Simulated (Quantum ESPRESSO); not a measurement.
# Calculated records

Some values are withheld and marked by numbers in brackets.

```
! title: MgO (Periclase): modes at Γ and the response to a field
! method: DFT PBE, scalar-relativistic, plane waves, GBRV ultrasoft pseudopotentials
! program: Quantum ESPRESSO 7.5
! settings of one run: cutoff 55 Ry, 12×12×12 k-mesh, fixed occupations, response threshold 1.00e-18, field response on, q point (0, 0, 0)
! notes: The database entry behind the starting cell differs from later determinations by our own check (about 0.1 % long). These are harmonic frequencies at zero temperature: anharmonic shifts and linewidths and thermal expansion are left out.
! space group after relaxation: Fm-3m
! volume per atom: 9.63 Å³
! gap on the k-mesh: 4.48 eV
! highest optical zone-centre mode (no LO-TO term): 365.9 cm⁻¹
! highest mode moved by the LO-TO term: [1]
! mean high-frequency dielectric constant: 3.24
! largest Born charge in size (third of the trace): 2.00 e
! mean static dielectric constant: 11.2
! imaginary optical modes at the zone centre (no q mesh in this session): none
CELL_PARAMETERS angstrom
-2.12754 0.00000 2.12754
0.00000 2.12754 2.12754
-2.12754 2.12754 0.00000
ATOMIC_POSITIONS crystal
Mg 0.00000 0.00000 0.00000
O 0.50000 0.50000 0.50000
```

Fill in the bracketed values.

[1] highest mode moved by the LO-TO term (MgO (Periclase)): 679.1 cm⁻¹. Along the directions run, the highest mode that the macroscopic field moves lies at 679 cm⁻¹.

Measured cost of this study's runs, whether or not they are used above (PBE, MgO, 2 atoms), on shared hosts:

| program | run | k-mesh | cutoff | hardware | runs | wall time |
| --- | --- | --- | --- | --- | --- | --- |
| Quantum ESPRESSO's pw.x | SCF | 8×8×8 | 55 Ry | 4 MPI ranks of Intel Xeon Gold 6455B (Sapphire Rapids) | 1 | 2.5 s |
| Quantum ESPRESSO's pw.x | cell relaxation | 10×10×10 | 66 Ry | 4 MPI ranks of Intel Xeon Gold 6455B (Sapphire Rapids) | 1 | 9.9 s |
| Quantum ESPRESSO's pw.x | SCF | 12×12×12 | 55 Ry | 4 MPI ranks of Intel Xeon Gold 6455B (Sapphire Rapids) | 6 | 3.6 to 5.1 s each |
| Quantum ESPRESSO's ph.x | phonons by linear response | 12×12×12 | 55 Ry | 4 MPI ranks of Intel Xeon Gold 6455B (Sapphire Rapids) | 5 | 45 to 61 s each |
| Quantum ESPRESSO's dynmat.x | zone-centre modes, IR and Raman | 12×12×12 | 55 Ry | 1 thread of Intel Xeon Gold 6455B (Sapphire Rapids) | 2 | 0.66 to 0.72 s each |

Each time is that of one step. Some steps read the files of earlier runs, which need not all be listed here.

[Host names and launcher messages were left out of these logs when they were recorded.]

[Logs are printed without paths, hosts, clocks, repeated set-up lines and the standing remarks that a program may print on its own settings, such as how far it seeks lower states.]

[Hosts, paths, dates, database ids (printed as entryN), source tags and the programs' standing remarks are cut or masked in the printed files.]
